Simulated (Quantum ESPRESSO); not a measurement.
## SrMn2P2: which magnetic order is lowest

Aim: find out which collinear order of SrMn2P2 costs least.

Method: LDA; plane waves with GBRV 1.5 LDA potentials, no spin-orbit coupling, in Quantum ESPRESSO 7.5.

## 1. Starting point

It takes space group P-3m1 (No. 164, trigonal). Conventional cell: a = 3.852 Å, b = 3.852 Å, c = 7.126 Å, α = 90.00°, β = 90.00°, γ = 120.00°. Nearest to Sr lie 6 P at 3.06 Å. Mn has 4 P at 2.27 to 2.32 Å nearest. Nearest to P lie 4 Mn at 2.27 to 2.32 Å and 3 Sr at 3.06 Å. Farther neighbours are not listed.

The cell comes from Materials Project 2023-11-01, a database of computed structures, and need not be the stable phase.

## 2. Start 1: ferro ++

The signs are those of the starting moments on the seeded atoms, the atoms that are given a moment.

Contents of pw.in:

```
&CONTROL
  calculation = 'scf'
  prefix = 'pwscf'
  outdir = './tmp'
  pseudo_dir = './pseudo'
  disk_io = 'nowf'
/
&SYSTEM
  ibrav = 0
  nat = 5
  ntyp = 3
  ecutwfc = 40
  ecutrho = 280
  nbnd = 38
  occupations = 'smearing'
  smearing = 'fd'
  degauss = 0.00734986
  nspin = 2
  starting_magnetization(1) = 0
  starting_magnetization(2) = 0.2333
  starting_magnetization(3) = 0
/
&ELECTRONS
  conv_thr = 1d-08
  electron_maxstep = 150
  mixing_beta = 0.3
/
ATOMIC_SPECIES
Sr     87.6200 sr_lda_v1.uspp.F.UPF
Mn     54.9380 mn_lda_v1.5.uspp.F.UPF
P      30.9738 p_lda_v1.5.uspp.F.UPF
CELL_PARAMETERS angstrom
   3.8517263772    0.0000000000    0.0000000000
  -1.9258631886    3.3356928911    0.0000000000
   0.0000000000    0.0000000000    7.1257470000
ATOMIC_POSITIONS crystal
Sr      0.0000000000    0.0000000000    0.0000000000
Mn      0.6666666700    0.3333333300    0.3877740000
Mn      0.3333333300    0.6666666700    0.6122260000
P       0.6666666700    0.3333333300    0.7059410000
P       0.3333333300    0.6666666700    0.2940590000
K_POINTS automatic
8 8 4 0 0 0
```

Run with:

```
> OMP_NUM_THREADS=1 mpirun -n 4 pw.x -nk 4 -in pw.in > pw.out
```

The log of the run:

```text
Program PWSCF v.7.5 starts

     Message from routine setup:
     using ibrav=0 with symmetry is DISCOURAGED, use correct ibrav instead

     K-points division:     npool     =       4
     Subspace diagonalization in iterative solution of the eigenvalue problem:

     G-vector sticks info
     --------------------
     sticks:   dense  smooth     PW     G-vecs:    dense   smooth      PW
     Sum        1027     583    169                49013    21181    3401

     Using Slab Decomposition

     bravais-lattice index     =            0
     lattice parameter (alat)  =       7.2787  a.u.
     unit-cell volume          =     617.8293 (a.u.)^3
     number of atoms/cell      =            5
     number of atomic types    =            3
     number of electrons       =        50.00
     number of Kohn-Sham states=           38
     kinetic-energy cutoff     =      40.0000  Ry
     charge density cutoff     =     280.0000  Ry
     scf convergence threshold =      1.0E-08
     mixing beta               =       0.3000
     number of iterations used =            8  plain     mixing
     Exchange-correlation=  SLA  PZ   NOGX NOGC
                           (   1   1   0   0   0   0   0)

     celldm(1)=   7.278708  celldm(2)=   0.000000  celldm(3)=   0.000000
     celldm(4)=   0.000000  celldm(5)=   0.000000  celldm(6)=   0.000000

     crystal axes: (cart. coord. in units of alat)
               a(1) = (   1.000000   0.000000   0.000000 )
               a(2) = (  -0.500000   0.866025   0.000000 )
               a(3) = (   0.000000   0.000000   1.850014 )

     reciprocal axes: (cart. coord. in units 2 pi/alat)
               b(1) = (  1.000000  0.577350 -0.000000 )
               b(2) = (  0.000000  1.154701  0.000000 )
               b(3) = (  0.000000 -0.000000  0.540537 )

     PseudoPot. # 1 for Sr read from file:
     sr_lda_v1.uspp.F.UPF
     Pseudo is Ultrasoft + core correction, Zval = 10.0
     Generated by new atomic code, or converted to UPF format
     Using radial grid of  883 points,  6 beta functions with:
                l(1) =   0
                l(2) =   0
                l(3) =   1
                l(4) =   1
                l(5) =   2
                l(6) =   2
     Q(r) pseudized with  6 coefficients,  rinner =    1.400   1.400   1.400
                                                       1.400   1.400

     PseudoPot. # 2 for Mn read from file:
     mn_lda_v1.5.uspp.F.UPF
     Pseudo is Ultrasoft + core correction, Zval = 15.0
     Generated by new atomic code, or converted to UPF format
     Using radial grid of  859 points,  6 beta functions with:
                l(1) =   0
                l(2) =   0
                l(3) =   1
                l(4) =   1
                l(5) =   2
                l(6) =   2
     Q(r) pseudized with  8 coefficients,  rinner =    0.950   0.950   0.950
                                                       0.950   0.950

     PseudoPot. # 3 for P  read from file:
     p_lda_v1.5.uspp.F.UPF
     Pseudo is Ultrasoft + core correction, Zval =  5.0
     Generated by new atomic code, or converted to UPF format
     Using radial grid of  903 points,  6 beta functions with:
                l(1) =   0
                l(2) =   0
                l(3) =   1
                l(4) =   1
                l(5) =   2
                l(6) =   2
     Q(r) pseudized with  8 coefficients,  rinner =    1.300   1.300   1.300
                                                       1.300   1.300

     atomic species   valence    mass     pseudopotential
     Sr               10.00    87.62000     Sr( 1.00)
     Mn               15.00    54.93800     Mn( 1.00)
     P                 5.00    30.97380     P ( 1.00)

     Starting magnetic structure
     atomic species   magnetization
     Sr              0.000
     Mn              0.233
     P               0.000

     12 Sym. Ops., with inversion, found

   Cartesian axes

     site n.     atom                  positions (alat units)
         1        Sr     tau(   1) = (   0.0000000   0.0000000   0.0000000  )
         2        Mn     tau(   2) = (   0.5000000   0.2886751   0.7173873  )
         3        Mn     tau(   3) = (  -0.0000000   0.5773503   1.1326266  )
         4        P      tau(   4) = (   0.5000000   0.2886751   1.3060006  )
         5        P      tau(   5) = (  -0.0000000   0.5773503   0.5440132  )

     number of k points=    35  Fermi-Dirac smearing, width (Ry)=  0.0073
                       cart. coord. in units 2pi/alat
        k(    1) = (   0.0000000   0.0000000   0.0000000), wk =   0.0039062
        k(    2) = (   0.0000000   0.0000000   0.1351341), wk =   0.0078125
        k(    3) = (   0.0000000   0.0000000  -0.2702683), wk =   0.0039062
        k(    4) = (   0.0000000   0.1443376   0.0000000), wk =   0.0234375
        k(    5) = (   0.0000000   0.1443376   0.1351341), wk =   0.0234375
        [... 30 further k-points ...]

     Dense  grid:    49013 G-vectors     FFT dimensions: (  40,  40,  72)

     Smooth grid:    21181 G-vectors     FFT dimensions: (  30,  30,  60)

     Check: negative core charge=   -0.000029
     Generating pointlists ...
     new r_m :   0.3272 (alat units)  2.3818 (a.u.) for type    1
     new r_m :   0.2428 (alat units)  1.7673 (a.u.) for type    2
     new r_m :   0.2428 (alat units)  1.7673 (a.u.) for type    3

     Initial potential from superposition of free atoms

     starting charge      48.9725, renormalised to      50.0000

     negative rho (up, down):  3.286E-02 3.287E-02
     Starting wfcs are   47 randomized atomic wfcs

     Self-consistent Calculation

     iteration #  1     ecut=    40.00 Ry     beta= 0.30
     Davidson diagonalization with overlap
     ethr =  1.00E-02,  avg # of iterations =  3.9

     negative rho (up, down):  3.259E-02 3.260E-02

     total energy              =    -523.53596560 Ry
     estimated scf accuracy    <       1.83417093 Ry

     total magnetization       =     4.48 Bohr mag/cell
     absolute magnetization    =     4.84 Bohr mag/cell

     iteration #  2     ecut=    40.00 Ry     beta= 0.30
     Davidson diagonalization with overlap
     ethr =  3.67E-03,  avg # of iterations =  2.4

     negative rho (up, down):  3.256E-02 3.258E-02

     total energy              =    -523.69138720 Ry
     estimated scf accuracy    <       1.45684543 Ry

     total magnetization       =     4.41 Bohr mag/cell
     absolute magnetization    =     4.98 Bohr mag/cell

     iteration #  3     ecut=    40.00 Ry     beta= 0.30
     Davidson diagonalization with overlap
     ethr =  2.91E-03,  avg # of iterations =  1.3

     negative rho (up, down):  3.261E-02 3.264E-02

     total energy              =    -523.89643891 Ry
     estimated scf accuracy    <       0.49939576 Ry

     total magnetization       =     4.58 Bohr mag/cell
     absolute magnetization    =     5.08 Bohr mag/cell

     [... further iterations left out ...]

     iteration # 11     ecut=    40.00 Ry     beta= 0.30
     Davidson diagonalization with overlap
     ethr =  9.95E-09,  avg # of iterations =  2.8

     negative rho (up, down):  3.314E-02 3.320E-02

     total energy              =    -523.95334516 Ry
     estimated scf accuracy    <       0.00000390 Ry

     total magnetization       =     3.61 Bohr mag/cell
     absolute magnetization    =     4.04 Bohr mag/cell

     iteration # 12     ecut=    40.00 Ry     beta= 0.30
     Davidson diagonalization with overlap
     ethr =  7.81E-09,  avg # of iterations =  1.3

     negative rho (up, down):  3.315E-02 3.320E-02

     total energy              =    -523.95334556 Ry
     estimated scf accuracy    <       0.00000014 Ry

     total magnetization       =     3.61 Bohr mag/cell
     absolute magnetization    =     4.04 Bohr mag/cell

     iteration # 13     ecut=    40.00 Ry     beta= 0.30
     Davidson diagonalization with overlap
     ethr =  2.79E-10,  avg # of iterations =  5.1

     negative rho (up, down):  3.315E-02 3.321E-02

     total energy              =    -523.95334565 Ry
     estimated scf accuracy    <       0.00000004 Ry

     total magnetization       =     3.61 Bohr mag/cell
     absolute magnetization    =     4.04 Bohr mag/cell

     iteration # 14     ecut=    40.00 Ry     beta= 0.30
     Davidson diagonalization with overlap
     ethr =  8.66E-11,  avg # of iterations =  2.2

     negative rho (up, down):  3.315E-02 3.320E-02

     Magnetic moment per site  (integrated on atomic sphere of radius R)
     atom   1 (R=0.327)  charge=  8.0890  magn= -0.0035
     atom   2 (R=0.243)  charge= 12.8414  magn=  1.7248
     atom   3 (R=0.243)  charge= 12.8414  magn=  1.7248
     atom   4 (R=0.243)  charge=  2.6617  magn= -0.0653
     atom   5 (R=0.243)  charge=  2.6617  magn= -0.0653

     End of self-consistent calculation

     [... lines left out ...]
     the Fermi energy is    10.5977 ev

!    total energy              =    -523.95334566 Ry
     estimated scf accuracy    <          3.5E-09 Ry
     smearing contrib. (-TS)   =      -0.00947582 Ry
     internal energy E=F+TS    =    -523.94386984 Ry

     The total energy is F=E-TS. E is the sum of the following terms:
     one-electron contribution =    -350.04782404 Ry
     hartree contribution      =     193.80738227 Ry
     xc contribution           =     -82.68350063 Ry
     ewald contribution        =    -285.01992744 Ry

     total magnetization       =     3.61 Bohr mag/cell
     absolute magnetization    =     4.04 Bohr mag/cell

     convergence has been achieved in  14 iterations

=------------------------------------------------------------------------------=
   JOB DONE.
=------------------------------------------------------------------------------=
```

Elapsed: 82 s, on 4 MPI ranks of Arm Neoverse N1, shared host; peak memory 0.57 GiB.

Spin moment in the atom's sphere by atom:

| atom | spin moment in the atom's sphere (μB) |
| --- | --- |
| Sr1 | 0.00 |
| Mn2 | 1.72 |
| Mn3 | 1.72 |
| P4 | -0.07 |
| P5 | -0.07 |

This step gave:

| Quantity | Value |
| --- | --- |
| smearing term TS | 0.1289 eV |
| magnetization | 3.607 μB |
| absolute magnetization | 4.041 μB |
| final state | ferromagnetic |

## 3. Run 2, typed as antiferro q=(0,1/2,0) +−−+

This order needs a doubled cell of 10 atoms. The wavevector q is in fractions of the reciprocal vectors of the crystal's primitive cell, as the cells of these inputs are built from it; moments change sign between cells as cos(2π q·R).

Contents of pw.in:

```
&CONTROL
  calculation = 'scf'
  prefix = 'pwscf'
  outdir = './tmp'
  pseudo_dir = './pseudo'
  disk_io = 'nowf'
/
&SYSTEM
  ibrav = 0
  nat = 10
  ntyp = 4
  ecutwfc = 40
  ecutrho = 280
  nbnd = 64
  occupations = 'smearing'
  smearing = 'fd'
  degauss = 0.00734986
  nspin = 2
  starting_magnetization(1) = 0
  starting_magnetization(2) = 0.2333
  starting_magnetization(3) = -0.2333
  starting_magnetization(4) = 0
/
&ELECTRONS
  conv_thr = 2d-08
  electron_maxstep = 150
  mixing_beta = 0.3
/
ATOMIC_SPECIES
Sr     87.6200 sr_lda_v1.uspp.F.UPF
Mn1    54.9380 mn_lda_v1.5.uspp.F.UPF
Mn2    54.9380 mn_lda_v1.5.uspp.F.UPF
P      30.9738 p_lda_v1.5.uspp.F.UPF
CELL_PARAMETERS angstrom
   3.8517263772    0.0000000000    0.0000000000
  -3.8517263772    6.6713857822    0.0000000000
   0.0000000000    0.0000000000    7.1257470000
ATOMIC_POSITIONS crystal
Sr      0.0000000000    0.0000000000    0.0000000000
Sr      0.0000000000    0.5000000000    0.0000000000
Mn1     0.6666666700    0.1666666650    0.3877740000
Mn2     0.6666666700    0.6666666650    0.3877740000
Mn2     0.3333333300    0.3333333350    0.6122260000
Mn1     0.3333333300    0.8333333350    0.6122260000
P       0.6666666700    0.1666666650    0.7059410000
P       0.6666666700    0.6666666650    0.7059410000
P       0.3333333300    0.3333333350    0.2940590000
P       0.3333333300    0.8333333350    0.2940590000
K_POINTS automatic
8 4 4 0 0 0
```

The log of the run:

```text
[banner, memory and clock lines left out]
Program PWSCF v.7.5 starts

     Message from routine setup:
     using ibrav=0 with symmetry is DISCOURAGED, use correct ibrav instead

     bravais-lattice index     =            0
     lattice parameter (alat)  =       7.2787  a.u.
     unit-cell volume          =    1235.6586 (a.u.)^3
     number of atoms/cell      =           10
     number of atomic types    =            4
     number of electrons       =       100.00
     number of Kohn-Sham states=           64
     kinetic-energy cutoff     =      40.0000  Ry
     charge density cutoff     =     280.0000  Ry
     scf convergence threshold =      2.0E-08
     mixing beta               =       0.3000
     number of iterations used =            8  plain     mixing
     Exchange-correlation=  SLA  PZ   NOGX NOGC
                           (   1   1   0   0   0   0   0)

     celldm(1)=   7.278708  celldm(2)=   0.000000  celldm(3)=   0.000000
     celldm(4)=   0.000000  celldm(5)=   0.000000  celldm(6)=   0.000000

     crystal axes: (cart. coord. in units of alat)
               a(1) = (   1.000000   0.000000   0.000000 )
               a(2) = (  -1.000000   1.732051   0.000000 )
               a(3) = (   0.000000   0.000000   1.850014 )

     reciprocal axes: (cart. coord. in units 2 pi/alat)
               b(1) = (  1.000000  0.577350 -0.000000 )
               b(2) = (  0.000000  0.577350  0.000000 )
               b(3) = (  0.000000 -0.000000  0.540537 )

     PseudoPot. # 1 for Sr read from file:
     sr_lda_v1.uspp.F.UPF
     Pseudo is Ultrasoft + core correction, Zval = 10.0

     PseudoPot. # 2 for Mn read from file:
     mn_lda_v1.5.uspp.F.UPF
     Pseudo is Ultrasoft + core correction, Zval = 15.0

     PseudoPot. # 3 for Mn read from file:
     mn_lda_v1.5.uspp.F.UPF
     Pseudo is Ultrasoft + core correction, Zval = 15.0

     PseudoPot. # 4 for P  read from file:
     p_lda_v1.5.uspp.F.UPF
     Pseudo is Ultrasoft + core correction, Zval =  5.0

     atomic species   valence    mass     pseudopotential
     Sr               10.00    87.62000     Sr( 1.00)
     Mn1              15.00    54.93800     Mn( 1.00)
     Mn2              15.00    54.93800     Mn( 1.00)
     P                 5.00    30.97380     P ( 1.00)

     Starting magnetic structure
     atomic species   magnetization
     Sr              0.000
     Mn1             0.233
     Mn2            -0.233
     P               0.000

      4 Sym. Ops., with inversion, found

   Cartesian axes

     site n.     atom                  positions (alat units)
         1        Sr     tau(   1) = (   0.0000000   0.0000000   0.0000000  )
         2        Sr     tau(   2) = (  -0.5000000   0.8660254   0.0000000  )
         3        Mn1    tau(   3) = (   0.5000000   0.2886751   0.7173873  )
         4        Mn2    tau(   4) = (   0.0000000   1.1547005   0.7173873  )
         5        Mn2    tau(   5) = (  -0.0000000   0.5773503   1.1326266  )
         6        Mn1    tau(   6) = (  -0.5000000   1.4433757   1.1326266  )
         7        P      tau(   7) = (   0.5000000   0.2886751   1.3060006  )
         8        P      tau(   8) = (   0.0000000   1.1547005   1.3060006  )
         9        P      tau(   9) = (  -0.0000000   0.5773503   0.5440132  )
        10        P      tau(  10) = (  -0.5000000   1.4433757   0.5440132  )

     number of k points=    46  Fermi-Dirac smearing, width (Ry)=  0.0073
                       cart. coord. in units 2pi/alat
        k(    1) = (   0.0000000   0.0000000   0.0000000), wk =   0.0078125
        k(    2) = (   0.0000000   0.0000000   0.1351341), wk =   0.0156250
        k(    3) = (   0.0000000   0.0000000  -0.2702683), wk =   0.0078125
        k(    4) = (   0.0000000   0.1443376   0.0000000), wk =   0.0156250
        k(    5) = (   0.0000000   0.1443376   0.1351341), wk =   0.0156250
        [... 41 further k-points ...]

     Dense  grid:    97887 G-vectors     FFT dimensions: (  40,  80,  72)

     Smooth grid:    42273 G-vectors     FFT dimensions: (  30,  60,  60)

     Check: negative core charge=   -0.000029
     Generating pointlists ...
     new r_m :   0.3272 (alat units)  2.3818 (a.u.) for type    1
     new r_m :   0.2428 (alat units)  1.7673 (a.u.) for type    2
     new r_m :   0.2428 (alat units)  1.7673 (a.u.) for type    3
     new r_m :   0.2428 (alat units)  1.7673 (a.u.) for type    4

     Initial potential from superposition of free atoms

     starting charge      97.9451, renormalised to     100.0000

     negative rho (up, down):  6.572E-02 6.572E-02
     Starting wfcs are   94 randomized atomic wfcs

     Self-consistent Calculation

     iteration #  1     ecut=    40.00 Ry     beta= 0.30
     Davidson diagonalization with overlap
     ethr =  1.00E-02,  avg # of iterations =  2.5

     negative rho (up, down):  6.522E-02 6.522E-02

     total energy              =   -1047.31846120 Ry
     estimated scf accuracy    <       2.97845391 Ry

     total magnetization       =     0.00 Bohr mag/cell
     absolute magnetization    =    11.08 Bohr mag/cell

     iteration #  2     ecut=    40.00 Ry     beta= 0.30
     Davidson diagonalization with overlap
     ethr =  2.98E-03,  avg # of iterations =  2.1

     negative rho (up, down):  6.518E-02 6.518E-02

     total energy              =   -1047.56736536 Ry
     estimated scf accuracy    <       1.60385405 Ry

     total magnetization       =    -0.00 Bohr mag/cell
     absolute magnetization    =    10.62 Bohr mag/cell

     [... further iterations left out ...]

     iteration # 17     ecut=    40.00 Ry     beta= 0.30
     Davidson diagonalization with overlap
     ethr =  2.10E-10,  avg # of iterations =  4.1

     negative rho (up, down):  6.640E-02 6.640E-02

     total energy              =   -1047.89761131 Ry
     estimated scf accuracy    <       0.00000004 Ry

     total magnetization       =     0.00 Bohr mag/cell
     absolute magnetization    =     8.63 Bohr mag/cell

     iteration # 18     ecut=    40.00 Ry     beta= 0.30
     Davidson diagonalization with overlap
     ethr =  4.32E-11,  avg # of iterations =  3.2

     negative rho (up, down):  6.639E-02 6.639E-02

     Magnetic moment per site  (integrated on atomic sphere of radius R)
     atom   1 (R=0.327)  charge=  8.0865  magn= -0.0080
     atom   2 (R=0.327)  charge=  8.0865  magn=  0.0080
     atom   3 (R=0.243)  charge= 12.8399  magn=  1.8371
     atom   4 (R=0.243)  charge= 12.8398  magn= -1.8357
     atom   5 (R=0.243)  charge= 12.8398  magn= -1.8357
     atom   6 (R=0.243)  charge= 12.8399  magn=  1.8371
     atom   7 (R=0.243)  charge=  2.6699  magn= -0.0085
     atom   8 (R=0.243)  charge=  2.6699  magn=  0.0085
     atom   9 (R=0.243)  charge=  2.6699  magn=  0.0085
     atom  10 (R=0.243)  charge=  2.6699  magn= -0.0085

     End of self-consistent calculation

     [... lines left out ...]
     the Fermi energy is    10.6249 ev

!    total energy              =   -1047.89761100 Ry
     estimated scf accuracy    <       0.00000002 Ry
     smearing contrib. (-TS)   =      -0.02518634 Ry
     internal energy E=F+TS    =   -1047.87242466 Ry

     The total energy is F=E-TS. E is the sum of the following terms:
     one-electron contribution =    -700.04067171 Ry
     hartree contribution      =     387.63458877 Ry
     xc contribution           =    -165.42648683 Ry
     ewald contribution        =    -570.03985488 Ry

     total magnetization       =     0.00 Bohr mag/cell
     absolute magnetization    =     8.63 Bohr mag/cell

     convergence has been achieved in  18 iterations
```

Elapsed: 9.4 min, on 4 MPI ranks; peak memory 1.3 GiB.

Spin moment in the atom's sphere by atom:

| atom | spin moment in the atom's sphere (μB) |
| --- | --- |
| Sr1 | -0.01 |
| Sr2 | 0.01 |
| Mn3 | 1.84 |
| Mn4 | -1.84 |
| Mn5 | -1.84 |
| Mn6 | 1.84 |
| P7 | -0.01 |
| P8 | 0.01 |
| P9 | 0.01 |
| P10 | -0.01 |

Numbers from this step:

```yaml
smearing_term_ts: 0.3427 eV
magnetization: 0 μB
absolute_magnetization: 8.629 μB
final_state: antiferromagnetic
```

(Continued in part 2 of 2.)

[Logs and program files are shortened in this print: banners, set-up blocks, solver, clock and traceback lines can be left out without a mark of their own.]

[Logs are printed without paths, hosts, clocks, repeated set-up lines and the standing remarks that a program may print on its own settings, such as how far it seeks lower states.]

[Hosts, paths, dates, database ids (printed as entryN), source tags and the programs' standing remarks are cut or masked in the printed files.]

[Where a cell is said to come from a database of computed structures, the database is the Materials Project.]
